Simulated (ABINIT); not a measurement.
# How slowly RPA converges: RbPbCl3 (Pm-3m), part 2 of 2

Wanted: RPA correlation energy of RbPbCl3 (Pm-3m), with cost.

ABINIT 10.8.3; LDA and many-body steps on it, plane waves.

So far. Step 2 (Empty states on the mesh, 2×2×2 mesh, 639 bands): On this mesh the gap is 2.013 eV. Step 3 (RPA energy: 2×2×2 mesh, 113 bands, screening to 43.5 eV): Local fields lower ε∞ by 11 %. On a Γ-centred mesh this coarse the value itself is usually too large, while a short band sum pulls it down.

### 5. RPA energy: 2×2×2 mesh, 385 bands, screening to 108.8 eV

Level of this step: RPA screening on LDA, plane waves, norm-conserving pseudopotentials (ABINIT).

Input file run.abi:

```
acell 3*1.0 Angstrom
rprim 
  5.723076000000 0.000000000000 0.000000000000
  0.000000000000 5.723076000000 0.000000000000
  0.000000000000 0.000000000000 5.723076000000
ntypat 3
znucl 37 82 17
natom 5
typat 1 2 3 3 3
xred 
  0.500000000000 0.500000000000 0.500000000000
  -0.000000000000 -0.000000000000 -0.000000000000
  0.500000000000 -0.000000000000 -0.000000000000
  -0.000000000000 0.500000000000 -0.000000000000
  -0.000000000000 -0.000000000000 0.500000000000
pp_dirpath "pseudos"
pseudos "Rb.upf, Pb.upf, Cl.upf"
ecut 24
ngkpt 2 2 2
nshiftk 1
shiftk 0 0 0
kptopt 1
chksymbreak 0
istwfk *1
occopt 1
irdwfk 1
optdriver 3
nband 385
ecuteps 4
inclvkb 2
awtr 1
symchi 1
gwcalctyp 1
nfreqre 0
nfreqim 8
gwrpacorr 1
indata_prefix "in"
outdata_prefix "out"
tmpdata_prefix "tmp"
```

The run is started by

```console
OMP_NUM_THREADS=1 mpirun -n 4 abinit run.abi > log
```

Numbers of over 12 decimals in the logs are rounded to 6 here.

Log:

```text
.Version 10.8.3 of ABINIT. v10.8.2 released Aug 2026.

 Symmetries : space group Pm -3 m (#221); Bravais cP (primitive cubic)
[... echo of the input left out ...]
== DATASET  1 ==================================================================
-   mpi_nproc: 4, omp_nthreads: 1 (-1 if OMP is not activated)

--- !DatasetInfo
iteration_state: {dtset: 1, }
dimensions: {natom: 5, nkpt: 4, mband: 385, nsppol: 1, nspinor: 1, nspden: 1, mpw: 7123, }
cutoff_energies: {ecut:  24.0, pawecutdg:  -1.0, }
[...]
[... chi0 elements left out ...]
  [... further frequencies ...]

 For q-point:  0.000010 0.000020 0.000030
  dielectric constant =   6.7034
  dielectric constant without local fields =   7.6692

  Average fulfillment of the sum rule on Im[epsilon] for q-point    1 :     94.55  [%]
[... wings left out ...]
  q-point number  2        q = ( 0.500000, 0.000000, 0.000000) [r.l.u.]
--------------------------------------------------------------------------------
[... chi0 elements left out ...]
  [... further frequencies ...]

  Average fulfillment of the sum rule on Im[epsilon] for q-point    2 :    100.38  [%]

 [... 2 further q-points ...]
```

Elapsed: 2.5 min, on 4 MPI ranks of Arm Neoverse V2, shared host; peak memory 2.1 GiB; 10 min of CPU time.

Numbers from this step:

```
ε∞ with local fields, on this mesh, along the program's q direction : 6.703
the same without local fields                                       : 7.669
plasma frequency                                                    : 17.99 eV
plane waves in the screening matrix                                 : 461
RPA correlation energy                                              : -46.63 eV
```

### 6. RPA energy: 2×2×2 mesh, 581 bands, screening to 144.2 eV

run.abi: that of step 5 with these lines changed.

```diff
@@ -27,4 +27,4 @@
 optdriver 3
-nband 385
-ecuteps 4
+nband 581
+ecuteps 5.3
 inclvkb 2
```

Log:

```text
.Version 10.8.3 of ABINIT. v10.8.2 released Aug 2026.

 Symmetries : space group Pm -3 m (#221); Bravais cP (primitive cubic)
[... echo of the input left out ...]
== DATASET  1 ==================================================================
-   mpi_nproc: 4, omp_nthreads: 1 (-1 if OMP is not activated)

--- !DatasetInfo
iteration_state: {dtset: 1, }
dimensions: {natom: 5, nkpt: 4, mband: 581, nsppol: 1, nspinor: 1, nspden: 1, mpw: 7123, }
cutoff_energies: {ecut:  24.0, pawecutdg:  -1.0, }
[...]
[... chi0 elements left out ...]
  [... further frequencies ...]

 For q-point:  0.000010 0.000020 0.000030
  dielectric constant =   6.7034
  dielectric constant without local fields =   7.6716

  Average fulfillment of the sum rule on Im[epsilon] for q-point    1 :    105.71  [%]
[... wings left out ...]
  q-point number  2        q = ( 0.500000, 0.000000, 0.000000) [r.l.u.]
--------------------------------------------------------------------------------
[... chi0 elements left out ...]
  [... further frequencies ...]

  Average fulfillment of the sum rule on Im[epsilon] for q-point    2 :    110.97  [%]

 [... 2 further q-points ...]
```

Wall time 6.3 min (4 MPI ranks); peak memory 2.9 GiB; 25 min of CPU time.

This step gave:

| Property | Result |
| --- | --- |
| ε∞ with local fields, on this mesh, along the program's q direction | 6.703 |
| the same without local fields | 7.672 |
| plasma frequency | 17.99 eV |
| plane waves in the screening matrix | 739 |
| RPA correlation energy | -54.6617 eV |

### 7. RPA energy: 2×2×2 mesh, 219 bands, screening to 136.1 eV, 4 frequencies

run.abi: that of step 6 with these lines changed.

```diff
@@ -27,4 +27,4 @@
 optdriver 3
-nband 581
-ecuteps 5.3
+nband 219
+ecuteps 5
 inclvkb 2
@@ -34,3 +34,3 @@
 nfreqre 0
-nfreqim 8
+nfreqim 4
 gwrpacorr 1
```

Log:

```text
.Version 10.8.3 of ABINIT. v10.8.2 released Aug 2026.

 Symmetries : space group Pm -3 m (#221); Bravais cP (primitive cubic)
[... echo of the input left out ...]
== DATASET  1 ==================================================================
-   mpi_nproc: 4, omp_nthreads: 1 (-1 if OMP is not activated)

--- !DatasetInfo
iteration_state: {dtset: 1, }
dimensions: {natom: 5, nkpt: 4, mband: 219, nsppol: 1, nspinor: 1, nspden: 1, mpw: 7123, }
cutoff_energies: {ecut:  24.0, pawecutdg:  -1.0, }
[...]
[... chi0 elements left out ...]
  [... further frequencies ...]

 For q-point:  0.000010 0.000020 0.000030
  dielectric constant =   6.6826
  dielectric constant without local fields =   7.6640

  Average fulfillment of the sum rule on Im[epsilon] for q-point    1 :     78.50  [%]
[... wings left out ...]
  q-point number  2        q = ( 0.500000, 0.000000, 0.000000) [r.l.u.]
--------------------------------------------------------------------------------
[... chi0 elements left out ...]
  [... further frequencies ...]

  Average fulfillment of the sum rule on Im[epsilon] for q-point    2 :     85.92  [%]

 [... 2 further q-points ...]
```

It took 83 s on 4 MPI ranks; peak memory 1.6 GiB.

This step gave:

```
ε∞ with local fields, on this mesh, along the program's q direction : 6.683
the same without local fields                                       : 7.664
plasma frequency                                                    : 17.99 eV
plane waves in the screening matrix                                 : 691
RPA correlation energy                                              : -41.30 eV
```

### 8. The rungs together

Times are wall times on 4 MPI ranks of Arm Neoverse V2, shared host, good to a factor of about two.

```
bands  cutoff (eV)  plane waves  frequencies  E_c (eV/atom)     time
  113         43.5          123            8         -4.627     19 s
  219         70.7          251            8         -7.242     48 s
  385        108.8          461            8         -9.325  2.5 min
  581        144.2          739            8        -10.932  6.3 min
  219        136.1          691            4         -8.260     83 s
```

### 9. Results

```
2×2×2 mesh, 113 bands, screening to 43.5 eV  : -4.627 eV/atom
2×2×2 mesh, 219 bands, screening to 70.7 eV  : -7.242 eV/atom
2×2×2 mesh, 385 bands, screening to 108.8 eV : -9.325 eV/atom
2×2×2 mesh, 581 bands, screening to 144.2 eV : -10.932 eV/atom
limit by the two highest rungs               : -13.99 eV/atom
```

What this shows: Rows off the diagonal of bands and cutoff are checks and stay out of the ladder. The energy is still falling: −1.607 eV/atom over the last rung. A line in cutoff^(−3/2) puts the limit near -13.99 eV/atom, 28 % beyond the top rung; the pair below gives -11.62, so the estimate is rough. The value holds the valence electrons of these pseudopotentials alone, on one mesh; differences between structures converge far faster than the total.

[Paths, hosts, dates, memory and timing lines, banners, echoed tables and standing remarks are left out of the program output.]

[Logs are printed without paths, hosts, clocks, repeated set-up lines and the standing remarks that a program may print on its own settings, such as how far it seeks lower states.]

[Runs of the session that timed out or met a known fault of the program may be left out.]

[Hosts, paths, dates, database ids (printed as entryN), source tags and the programs' standing remarks are cut or masked in the printed files.]

[G0W0 gaps are taken among the corrected bands and points alone; a level outside them can change the order at an edge.]

[Where the unnamed code stands beside ABINIT at settings called matched, ABINIT's density can come from a denser mesh and the files from another edition; pairs whose starting gaps differed by over 0.03 eV were left out, so agreement reads better than it is.]
